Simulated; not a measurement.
# The antisite Ga_N in GaN (P6_3mc) at charge +1

One charge state (+1) of a antisite in GaN (P6_3mc), run in a cell of 72 host atoms with 1 N taken out and 1 Ga put in.

Calculated with an electronic-structure code; plane-wave PAW DFT, r2SCAN and HSE06; relaxation and single points of a defect supercell at fixed charge in a uniform background.

### Step 1. The starting structure

The cell holds 72 atoms: 37 Ga and 35 N. Its edges and angles: a = 9.549 Å, b = 9.549 Å, c = 10.367 Å, α = 90.0°, β = 90.0°, γ = 120.0°. It derives from GaN (space group P6_3mc). Nearest the centre at fractional (0.556, 0.444, 0.438): Ga35 at 0.00 Å, Ga58 at 1.95 Å, Ga26 at 1.95 Å, Ga34 at 1.95 Å, Ga33 at 1.95 Å, N60 at 3.18 Å, N28 at 3.18 Å, N64 at 3.18 Å. The cell carries charge +1.

Structure file:

```xyz
72
Lattice="9.5493 0.0000 0.0000 -4.7746 8.2699 0.0000 0.0000 0.0000 10.3672" Properties=species:S:1:pos:R:3 pbc="T T T"
Ga    1.5915    0.9189    2.5871
Ga    0.0000    1.8377    5.1789
N     1.5915    0.9189    4.5403
N     0.0000    1.8377    1.9485
Ga    1.5915    0.9189    7.7707
Ga    0.0000    1.8377   10.3625
N     1.5915    0.9189    9.7239
N     0.0000    1.8377    7.1321
Ga    0.0000    3.6755    2.5871
Ga   -1.5916    4.5944    5.1789
N     0.0000    3.6755    4.5403
N    -1.5916    4.5944    1.9485
Ga    0.0000    3.6755    7.7707
Ga   -1.5916    4.5944   10.3625
N     0.0000    3.6755    9.7239
N    -1.5916    4.5944    7.1321
Ga   -1.5916    6.4322    2.5871
Ga   -3.1831    7.3510    5.1789
N    -1.5916    6.4322    4.5403
N    -3.1831    7.3510    1.9485
Ga   -1.5916    6.4322    7.7707
Ga   -3.1831    7.3510   10.3625
N    -1.5916    6.4322    9.7239
N    -3.1831    7.3510    7.1321
Ga    4.7747    0.9189    2.5871
Ga    3.1831    1.8377    5.1789
N     4.7747    0.9189    4.5403
N     3.1831    1.8377    1.9485
Ga    4.7747    0.9189    7.7707
Ga    3.1831    1.8377   10.3625
N     4.7747    0.9189    9.7239
N     3.1831    1.8377    7.1321
Ga    3.1832    3.6755    2.5871
Ga    1.5915    4.5944    5.1789
Ga    3.1832    3.6755    4.5403
N     1.5915    4.5944    1.9485
Ga    3.1832    3.6755    7.7707
Ga    1.5915    4.5944   10.3625
N     3.1832    3.6755    9.7239
N     1.5915    4.5944    7.1321
Ga    1.5916    6.4322    2.5871
Ga    0.0000    7.3510    5.1789
N     1.5916    6.4322    4.5403
N     0.0000    7.3510    1.9485
Ga    1.5916    6.4322    7.7707
Ga    0.0000    7.3510   10.3625
N     1.5916    6.4322    9.7239
N     0.0000    7.3510    7.1321
Ga    7.9577    0.9189    2.5871
Ga    6.3662    1.8377    5.1789
N     7.9577    0.9189    4.5403
N     6.3662    1.8377    1.9485
Ga    7.9577    0.9189    7.7707
Ga    6.3662    1.8377   10.3625
N     7.9577    0.9189    9.7239
N     6.3662    1.8377    7.1321
Ga    6.3662    3.6755    2.5871
Ga    4.7746    4.5944    5.1789
N     6.3662    3.6755    4.5403
N     4.7746    4.5944    1.9485
Ga    6.3662    3.6755    7.7707
Ga    4.7746    4.5944   10.3625
N     6.3662    3.6755    9.7239
N     4.7746    4.5944    7.1321
Ga    4.7746    6.4322    2.5871
Ga    3.1831    7.3510    5.1789
N     4.7746    6.4322    4.5403
N     3.1831    7.3510    1.9485
Ga    4.7746    6.4322    7.7707
Ga    3.1831    7.3510   10.3625
N     4.7746    6.4322    9.7239
N     3.1831    7.3510    7.1321
```

The host's dielectric constants go in as inputs: (5.84, 5.84, 6.02) for the electrons alone, (10.10, 10.10, 11.18) with the ions, computed on the host (DFPT, PBEsol).

The cell's shortest repeat is 9.5 Å.

The total moment is held at 1 μB.

### Step 2. Geometry, r2SCAN

Random displacements of about 0.05 Å break the site symmetry at the start, so that the relaxation can reach a distorted minimum if there is one. Forces are taken at one point at (¼, ¼, ¼). The cell holds 1 electron fewer than the neutral one, with a uniform background that keeps it neutral on the whole. The electron count is odd, so at least one spin is unpaired; this run locks the moment at 1 μB.

Input file qp1_M1.relax/input.yaml:

```yaml
crystal:
  lattice:
    - [3.18308641, 0.0, 0.0]
    - [-1.5915432, 2.75663369, 0.0]
    - [0.0, 0.0, 5.18358056]
  atoms:
    - { symbol: Ga, position: [0.666667, 0.333333, 0.499108] }
    - { symbol: Ga, position: [0.333333, 0.666667, 0.999108] }
    - { symbol: "N", position: [0.666667, 0.333333, 0.875892] }
    - { symbol: "N", position: [0.333333, 0.666667, 0.375892] }
  supercell: [3, 3, 2]
  defects: [{ substitution: { at: 34, symbol: Ga } }]
total_charge: 1
basis:
  ecutwfc: 500
  xc_grid: 2
hamiltonian:
  xc: r2scan
kpoints:
  mp_grid: { grid: [1, 1, 1], shift: [0.25, 0.25, 0.25] }
magnetization:
  spin_polarized: true
  initial_magnetization: 1
  spin_locking: { lock_magnetization: hard }
scf:
  occupations: { method: fixed }
  max_iter: 100
output:
  forces: true
  charged_corrections:
    epsilon: [5.84, 5.84, 6.02]
    static_epsilon: [10.1, 10.1, 11.18]
    defect_position: [0.555556, 0.444444, 0.437946]
relax:
  f_tol: 0.02
  max_steps: 60
  random_displacement: { amplitude: 0.05, seed: 7077 }
checkpoint:
  write: "../qp1_M1.relax.run"
  compress: false
  write_wavefunctions: true
  write_every: 100000
```

Started as:

```console
$ dft run input.yaml --threads 32 --pin off --max-ram 84787MiB --backend cuda --events-out ev --progress --plain --runs-dir out --max-vram 78GiB
```

Numbers of over 12 decimals in the logs are rounded to 6 here.

What it wrote:

```text
[... repeated set-up lines and file paths are left out, and long positions are rounded to six places ...]
Warning: This run holds its total moment fixed (magnetization.spin_locking.lock_magnetization: hard) and mixes its density by anderson or broyden (scf.mixing.algorithm, typed or taken by auto). [...]
Engine: dft, aarch64-unknown-linux-gnu
Pseudopotentials: kind: paw
Pseudopotential: Ga, paw, valence charge 13, recommended cutoff 500 eV (meta_gga), Ga.paw
Pseudopotential: N, paw, valence charge 5, recommended cutoff 500 eV (meta_gga), N.paw
Functional definition: r2SCAN
  parameter k0 = 0.174
  parameter k1 = 0.065
  parameter a1 = 4.9479
  exchange = r2scan_x(k0 = k0, k1 = k1, a1 = a1)
  correlation = r2scan_c
[...]
Crystal: 72 atoms, lattice volume = 818.710 Å³
Basis set: ecut = 500 eV, 20899 PW (Γ), exchange–correlation on 144×144×160 points (8 copies of the dense FFT grid, shifted against one another)
Bands: 400, of which v1, the nominal top of the filled ones, is band 328 counted from 1 (327 counted from 0)
Symmetry: 1 space group operations
k-points: 1
Non-local potential: Ga, projectors of the file, l = 0: 2, l = 1: 2, l = 2: 3, l = 3: 1
Non-local potential: N, projectors of the file, l = 0: 2, l = 1: 2, l = 2: 1
PAW form: soft (Blöchl's): semilocal exchange-correlation on the pseudo side does not see the compensation charge
PAW frozen core: Ga, regenerated for the run's functional (the file was generated under x = pbe(κ = 0.804, μ = 0.219515), c = pbe(β = 0.066725))
PAW frozen core: N, regenerated for the run's functional (the file was generated under x = pbe(κ = 0.804, μ = 0.219515), c = pbe(β = 0.066725))
PAW one-centre angular grid: Ga, 590 points (default); XC on 160 Gauss nodes
PAW one-centre angular grid: N, 302 points (default); XC on 160 Gauss nodes
Initial density: superposition of atomic densities (chi_scale 0.1, normalization cell, long waves kept (reshape's long-wave potential 0.49 eV rms))
Starting moments: Σ|m| = 1 μB on 72 of 72 sites
Initial wavefunctions: pseudopotential atomic-orbital guess
[...]
Functional: x = r2scan, c = r2scan; τ floored in thin density (d = 2e-4 eV/Å³)
SCF iter   1: F=—  HF=-153771.509716 eV  |Δ(HF+E_count)|=         —  Δρ=5.25e-2 (↑5.22e-2 ↓5.25e-2)  dr2=1.01e2  dr2_τ=2.30e0  dr2_m=2.92e-2  M=1.000 μB ∫|m|=1.027 μB  Hψ=2320
preconditioner: auto → Resta (q_TF=auto, 2.629 Å⁻¹)  ε∞=4.4  [insulator: Δε(μ)=0.109 eV  Ē_g=18.020 eV  n_scr=236 (ndim 8)  ℏωp=33.2 eV  f_vac=0.000  ε∞_Penn≈4.4]
spin=Collinear: Resta preconditioning applied to the charge; magnetization (m = ρ↑ − ρ↓) channel mixes plain (no charge-response kernel on spin).
SCF iter   2: F=—  HF=-153755.842138 eV  |Δ(HF+E_count)|=    1.57e1  Δρ=3.36e-2 (↑3.36e-2 ↓3.35e-2)  dr2=3.28e1  dr2_τ=1.30e-1  dr2_m=3.54e-2  M=1.000 μB ∫|m|=1.250 μB  Hψ=1544  κ⁻¹=1.0e0(r=1)
[...]
SCF iter  15: F=-153752.638795 eV  HF=-153752.638795 eV  |Δ(HF+E_count)|=   7.55e-7  Δρ=6.35e-6 (↑5.81e-6 ↓6.35e-6)  dr2=1.20e-6  dr2_τ=5.36e-9  dr2_m=1.65e-8  M=1.000 μB ∫|m|=2.158 μB  Hψ=2119
SCF 1 converged in 15 iterations: F = -153752.638795 eV  dr2 = 1.20e-6
  greatest PAW one-centre occupation: 0.995 electrons in one spin orbital (limit 2), on the Ga atom at site 32 (counted from 0), in its partial waves of l = 2
relax step   1: F+E_penalty+E_count = -153752.63879467 eV  Δ(F+E_penalty+E_count) = +0.000e0 eV  max|allowed force component| = 1.088e1 eV/Å  Δτ_max = 0.0000 Å  (15 SCF iters, dr2 threshold 1.00e-5 eV, accepted)
[...]
Starting moments: Σ|m| = 1 μB on 72 of 72 sites; this step starts from the density that it was given
[...]
iter 1 solved again at ethr=2.11e-4 eV; its pass at ethr=3.10e-3 eV (dr2=1.38e0 eV) is discarded
SCF iter   1: F=—  HF=-153757.989214 eV  |Δ(HF+E_count)|=         —  Δρ=7.85e-3 (↑7.14e-3 ↓7.85e-3)  dr2=1.38e0  dr2_τ=3.72e-1  dr2_m=1.67e-2  M=1.000 μB ∫|m|=2.151 μB  Hψ=3425
[...]
SCF 2 converged in 10 iterations: F = -153758.829053 eV  dr2 = 9.65e-6
[...]
SCF 3 converged in 8 iterations: F = -153760.632262 eV  dr2 = 4.53e-5
[...]
SCF 4 converged in 10 iterations: F = -153760.615117 eV  dr2 = 3.06e-6
[...]
SCF 5 converged in 14 iterations: F = -153760.710894 eV  dr2 = 7.77e-9
[...]
SCF 6 converged in 13 iterations: F = -153760.610053 eV  dr2 = 4.73e-8
[...]
SCF 7 converged in 15 iterations: F = -153760.714492 eV  dr2 = 4.35e-9
[...]
SCF 8 converged in 8 iterations: F = -153760.714761 eV  dr2 = 2.01e-8
[...]
iter 1 solved again at ethr=3.13e-12 eV; its pass at ethr=3.10e-3 eV (dr2=2.05e-8 eV) is discarded
SCF iter   1: F=—  HF=-153760.714761 eV  |Δ(HF+E_count)|=         —  Δρ=7.43e-7 (↑7.43e-7 ↓7.23e-7)  dr2=2.01e-8  dr2_τ=7.59e-11  dr2_m=1.57e-10  M=1.000 μB ∫|m|=2.184 μB  Hψ=2873
[...]
SCF iter   2: F=-153760.714761 eV  HF=-153760.714761 eV  |Δ(HF+E_count)|=   9.84e-9  Δρ=5.57e-7 (↑5.57e-7 ↓5.54e-7)  dr2=1.18e-8  dr2_τ=3.96e-11  dr2_m=3.86e-11  M=1.000 μB ∫|m|=2.184 μB  Hψ=1464
SCF 9 converged in 2 iterations: F = -153760.714761 eV  dr2 = 1.18e-8
[...]
NSCF: frozen V_eff on 1 k-points
the band table was solved once a step of the walk had ended and its energy, with any forces and stress, was formed, with the checks that follow a solve (2901 applications of the Hamiltonian). They found nothing against the state; [...]
SCF converged after 2 iterations
Stability not checked: this state was not tested for a lower state beside it, because the mixer in use, unlike msr1, does not test its closes by its own steps (another_mixer; see scf.mixing.algorithm and scf.lower_state_search)
Magnetization: 1.0000 μB (328.0000 up, 327.0000 down)
Absolute magnetization: 2.2138 μB (∫|ρ↑−ρ↓|, with the PAW one-centre terms)
Spin contamination: 0.7138 ħ² per cell (⟨S²⟩ above its minimum at these occupations)
Per-site moments (μB) at R_I (Å): [(-0.000222676, 0.800185), (0.000224041, 0.799912), (0.00766636, 0.782819), [... 6 left out ...]
Free energy (F): -153760.714761 eV
Harris-Foulkes:  -153760.714761 eV  (|F-HF|=8.21e-9)
Internal energy: -153760.714761 eV  (E = F + TS)
E sigma→0 (E₀):  -153760.714761 eV
Fermi energy:    10.720844 (↑ 10.717159, ↓ 10.720844) eV
--- Per-component energies (eV) ---
  E_band       = -477.411237
  E_kinetic    = 8885.621642
  E_local      = -71604.406671  (includes V_loc(G=0)·N_el)
  E_nonlocal   = 17518.979374
  E_hartree    = 33120.254465
  E_xc         = -4388.823910
  E_vxc        = -5148.955239  (∫ρ·V_xc dr)
  E_paw        = -78795.952164  (= ΣΔE_a)
  E_vpaw       = -16650.199334  (= ΣTr[D̂ρ^β])
  E_aug_tail   = -0.000896  (compensation charges beyond the density's cutoff)
  E_vtau       = 281.041218  (kinetic-family band-sum trace: ∫τ·v_τ [+ j·A + Jᵃ·Aᵃ] dr)
  E_ewald      = -58471.188256
  E_core_change = -25.198345  (= ΣΔE_core)
  E_smearing   = -0.000000  (= −TS)
  E_closure    = -0.000000  (closes the sum)
  E_deformation_potential = 18.311515  (in the stress; not in F)
  Σ components = -153760.714761   (vs F -153760.714761, Δ=0.00e0)
--- Forces (eV/Å), atoms counted from 1 ---
  atom   1  Ga     0.00172045     0.00017708    -0.00206645
  atom   2  Ga    -0.00010536     0.00195620     0.00231478
  [... 4 atoms left out ...]
  [... 66 more lines of this table ...]
  max |Σ_I F_I| component: 9.17e-4 eV/Å
--- Charged-cell corrections in eV (Makov–Payne, q = +1.000 e, ε = [10.100, 10.100, 11.180]) ---
  F (periodic)     = -153760.714761  (uncorrected; the corrections below are reported, never added to it)
  E_corr1          = +0.209944  (monopole, q²α_M/2ε̄L, of the cell on which ε is isotropic)
  F Makov-Payne    = -153760.504816  (F + E_corr1; no measured alignment; for a localised charge, not one spread in a band: unchecked)
  no potential alignment in this run, which stands beside a crystal: run the host's input off dft write-host-input, and read the two finished runs by dft place-levels (neither reads a slab, a wire or a sheet, whose cell leaves a vacuum)
--- Band table (eV) ---
  k-point 0 ↑: bands = ["-7.0272", "-6.8258", "-6.8176", "-6.7313", "-6.5906", "-6.5649", "-6.4565", "-6.4335", "-6.3787", "-6.3442", [... rest cut ...]
  k-point 0 ↓: bands = ["-7.0121", "-6.8113", "-6.7960", "-6.7145", "-6.5688", "-6.5513", "-6.4367", "-6.4039", "-6.3685", "-6.3156", [... rest cut ...]
--- Relaxed structure (8 steps of the walk, 6 accepted, 0 SCFs on fresh bases) ---
  F+E_penalty+E_count = -153760.71476063 eV   max|allowed force component| = 5.572e-3 eV/Å
  atoms:
    - { symbol: Ga, position: [0.222232, 0.110243, 0.248267] }
    - { symbol: Ga, position: [0.110356, 0.222056, 0.499709] }
    [... 4 atoms left out ...]
  [... 66 more lines of this table ...]
```

It took 13 s on 1 × NVIDIA GB200 with 32 threads of Arm Neoverse V2, shared host; peak memory 2.4 GiB; 43 s of CPU time.

Step by step:

| step | energy less that of the first step (eV) | largest force component (eV/Å) |
| --- | --- | --- |
| 1 | 0.0000 | 10.8849 |
| 2 | -6.1903 | 3.7273 |
| 3 | -7.9935 | 0.6188 |
| 4 | -7.9763 | 0.6269 |
| 5 | -8.0721 | 0.0816 |
| 6 | -7.9713 | 0.7472 |
| 7 | -8.0757 | 0.0239 |
| 8 | -8.0760 | 0.0056 |

Relaxation steps 4, 6 were tried and not accepted.

The atoms that moved most (Å, from the sites as typed, ahead of the random displacement, the mean shift of all atoms taken out):

| atom | dx | dy | dz | length |
| --- | --- | --- | --- | --- |
| Ga33 | 0.029 | -0.030 | -0.451 | 0.453 |
| Ga34 | -0.248 | 0.171 | 0.170 | 0.346 |
| Ga58 | 0.202 | 0.199 | 0.126 | 0.310 |
| Ga26 | -0.055 | -0.269 | 0.100 | 0.292 |
| N28 | 0.003 | -0.082 | -0.107 | 0.135 |
| N60 | 0.060 | 0.030 | -0.095 | 0.117 |
| Ga30 | -0.002 | -0.052 | -0.095 | 0.108 |
| N40 | -0.034 | 0.020 | 0.097 | 0.105 |

The largest force component ends at 0.0056 eV/Å, within the tolerance of 0.02 eV/Å. The energy fell by 8.08 eV, counted from the randomly displaced start.

Neighbours of Ga35 at the end:

| atom | distance (Å) |
| --- | --- |
| Ga26 | 2.269 |
| Ga58 | 2.286 |
| Ga33 | 2.301 |
| Ga34 | 2.323 |
| N36 | 3.166 |
| N59 | 3.195 |
| N11 | 3.203 |
| N60 | 3.211 |
| N27 | 3.212 |
| N28 | 3.228 |
| N43 | 3.230 |
| N3 | 3.268 |
| N67 | 3.269 |

### Step 3. Levels and charges at this geometry

The relaxed structure is kept and the sampling changed to a 2×2×2 shifted mesh. This run also reports how far each state near the gap is spread, and the spin density at the nuclei.

The sampling is now a 2×2×2 shifted mesh.

Input file qp1_M1.semi/input.yaml:

```yaml
crystal:
  checkpoint: "../qp1_M1.relax.run"
  host: checkpoint
total_charge: 1
basis:
  ecutwfc: 500
  xc_grid: 2
hamiltonian:
  xc: r2scan
kpoints:
  mp_grid: { grid: [2, 2, 2], shift: [0.5, 0.5, 0.5] }
magnetization:
  spin_polarized: true
  initial_magnetization: 1
  spin_locking: { lock_magnetization: hard }
scf:
  occupations: { method: fixed }
  max_iter: 100
output:
  forces: true
  charged_corrections:
    epsilon: [5.84, 5.84, 6.02]
    static_epsilon: [10.1, 10.1, 11.18]
    defect_position: [0.555556, 0.444444, 0.437946]
  eigenvalues: true
  eigenstates: { localisation: true }
  efg: {}
checkpoint:
  read: "../qp1_M1.relax.run"
  write: "../qp1_M1.semi.run"
  compress: false
  write_wavefunctions: false
  write_every: 100000
```

What it wrote:

```text
[...]
crystal.checkpoint: the structure is that of <dir>, a `relax` run, at its step 8: its result, under r2scan at a charge of 1 e; 72 atoms read, 0 with a starting moment; crystal.structure_sha256 for this input is
[...]
device memory: the entry about to start is reckoned to put 25.3 GiB on a device that reports 165.0 GiB free (of which the cap on the GPU budget leaves the run 78.0 GiB)
GPU FFT provider: cuFFT
GPU libraries: cuBLAS 13.8.1, cuFFT 12.4.0, cuSOLVER 12.3.2
GPU matrix products: emulated (plane waves: as basis.precision tells), large ones in fixed point in workspaces of 1.00 GiB
Crystal: 72 atoms, lattice volume = 818.710 Å³
Basis set: ecut = 500 eV, 20899 PW (Γ), exchange–correlation on 144×144×160 points (8 copies of the dense FFT grid, shifted against one another)
Bands: 400, of which v1, the nominal top of the filled ones, is band 328 counted from 1 (327 counted from 0)
Symmetry: 1 space group operations
[...]
k-points: 4 of 8 (time reversal used)
[...]
Stability of the state it starts from, as read at its close in the collinear treatment: not read, because the mixer in use, unlike msr1, does not test its closes by its own steps (another_mixer); its run was given moments
[...]
GPU buffer pool allocated for 414720 grid points (all kernels)
GPU transforms: local potential: pruned to the plane-wave sphere, on 72×72×75; band sums: pruned to the plane-wave sphere, on 72×72×80
[...]
SCF iter  13: F=-153759.168999 eV  HF=-153759.168999 eV  |Δ(HF+E_count)|=   8.79e-9  Δρ=6.16e-7 (↑5.56e-7 ↓6.16e-7)  dr2=9.52e-9  dr2_τ=5.71e-11  dr2_m=4.79e-10  M=1.000 μB ∫|m|=2.164 μB  Hψ=8192
SCF 1 converged in 13 iterations: F = -153759.168999 eV  dr2 = 9.52e-9
[...]
this state was not tested for a lower state beside it, because the mixer in use, unlike msr1, does not test its closes by its own steps (another_mixer; see scf.mixing.algorithm and scf.lower_state_search)
SCF converged after 13 iterations
Magnetization: 1.0000 μB (328.0000 up, 327.0000 down)
Absolute magnetization: 2.1950 μB (∫|ρ↑−ρ↓|, with the PAW one-centre terms)
[...]
Per-site moments (μB) at R_I (Å): [(-1.3433804567021674e-5, 0.800185), (0.00011874, 0.799912), (0.00222337, 0.782819), [... 6 left out ...]
Free energy (F): -153759.168999 eV
[...]
Internal energy: -153759.168999 eV  (E = F + TS)
E sigma→0 (E₀):  -153759.168999 eV
Fermi energy:    11.016819 (↑ 10.896299, ↓ 11.016819) eV
[...]
--- Forces (eV/Å), atoms counted from 1 ---
  atom   1  Ga     0.00579590     0.02201393    -0.17706558
  atom   2  Ga    -0.14198782     0.12032727     0.04336722
  [... 4 atoms left out ...]
  [... 66 more lines of this table ...]
  max |Σ_I F_I| component: 1.11e-3 eV/Å
--- PAW observables at the nuclei: V_zz in 10²¹ V/m², potentials from the cell's mean, atoms counted from 1 ---
  [...]
F Makov-Payne    = n/a  (the rows are of the electrons' constant alone; dft place-levels tells what screens the charge)
[...]
--- Band table (eV; the first three rows and the last of 8) ---
[...]
```

Run time: 9.6 s. Hardware: 1 × NVIDIA GB200 with 32 threads; peak memory 2.7 GiB.

Reading the cycles: dr2 is the Hartree energy of the density residual (eV), the measure of convergence; HF is the Harris–Foulkes estimate of the energy, which meets the free energy F at convergence.

Under r2SCAN at a 2×2×2 shifted mesh the largest force component on this structure is 0.36 eV/Å, so it isn't at rest in these settings.

From eigenstates.tsv, first k-point; energies on the run's zero. The participation number counts the atoms that a state is spread over, of 72; bands count from 0.

| spin | band | energy (eV) | occupation | participation | largest share on | share |
| --- | --- | --- | --- | --- | --- | --- |
| down | 321 | 8.981 | 1.00 | 41.4 | N47 | 0.05 |
| down | 322 | 9.002 | 1.00 | 41.7 | N63 | 0.05 |
| down | 323 | 9.059 | 1.00 | 36.5 | N12 | 0.05 |
| down | 324 | 9.235 | 1.00 | 42.8 | N51 | 0.04 |
| down | 325 | 9.293 | 1.00 | 40.5 | N55 | 0.04 |
| down | 326 | 10.660 | 1.00 | 7.6 | Ga35 | 0.29 |
| down | 327 | 11.528 | 0.00 | 7.9 | Ga35 | 0.30 |
| down | 328 | 11.731 | 0.00 | 7.3 | Ga35 | 0.30 |
| down | 329 | 13.567 | 0.00 | 66.7 | N19 | 0.02 |
| down | 330 | 14.221 | 0.00 | 49.2 | Ga26 | 0.05 |
| down | 331 | 14.330 | 0.00 | 54.0 | Ga34 | 0.05 |
| up | 322 | 8.981 | 1.00 | 39.1 | N39 | 0.05 |
| up | 323 | 9.041 | 1.00 | 35.9 | N12 | 0.05 |
| up | 324 | 9.220 | 1.00 | 42.1 | N51 | 0.04 |
| up | 325 | 9.280 | 1.00 | 40.1 | N55 | 0.04 |
| up | 326 | 10.580 | 1.00 | 8.4 | Ga35 | 0.29 |
| up | 327 | 10.750 | 1.00 | 8.8 | Ga35 | 0.29 |
| up | 328 | 11.428 | 0.00 | 7.4 | Ga35 | 0.30 |
| up | 329 | 13.560 | 0.00 | 66.5 | N19 | 0.02 |
| up | 330 | 14.206 | 0.00 | 49.5 | Ga26 | 0.06 |
| up | 331 | 14.303 | 0.00 | 53.3 | Ga34 | 0.05 |
| up | 332 | 14.564 | 0.00 | 63.2 | Ga58 | 0.04 |

Under r2SCAN at the first k-point of a 2×2×2 shifted mesh, the highest filled state is spin up, spread over 9 of 72 atoms, and the lowest empty one, 0.68 eV above it, is spin up, spread over 7 of 72 atoms.

The largest moments in the atoms' spheres: Ga35 0.12, N60 0.08, N43 0.07, N27 0.07, N32 0.06, N40 0.06 μB.

Contact couplings A = (2/3) μ0 ge μB gN μN ρs / (2S h), for each element's most abundant magnetic isotope:

| atom | isotope | distance from the centre (Å) | contact spin density (e/Å³) | A (MHz) |
| --- | --- | --- | --- | --- |
| Ga58 | 69Ga | 2.25 | -3.31 | -527.3 |
| Ga26 | 69Ga | 2.23 | 2.87 | 456.9 |
| Ga34 | 69Ga | 2.29 | 2.09 | 333.4 |
| Ga33 | 69Ga | 2.41 | 0.731 | 116.6 |
| Ga42 | 69Ga | 4.89 | 0.551 | 87.9 |
| Ga62 | 69Ga | 5.01 | 0.205 | 32.7 |
| Ga10 | 69Ga | 4.90 | -0.151 | -24.0 |
| N27 | 14N | 3.21 | 0.497 | 23.8 |
| N43 | 14N | 3.23 | 0.487 | 23.3 |
| Ga35 | 69Ga | 0.11 | -0.142 | -22.6 |

(Part 1 of 2 ends here.)

[Logs are printed without paths, hosts, clocks, repeated set-up lines and the standing remarks that a program may print on its own settings, such as how far it seeks lower states.]

[Hosts, paths, dates, database ids (printed as entryN), source tags and the programs' standing remarks are cut or masked in the printed files.]

[A defect's name tells the site on which it was built; relaxed atoms can leave that site.]

[For some hosts the program warned that the k-mesh of the response run may be too coarse for force constants and the static dielectric constant; such warnings are not shown here.]
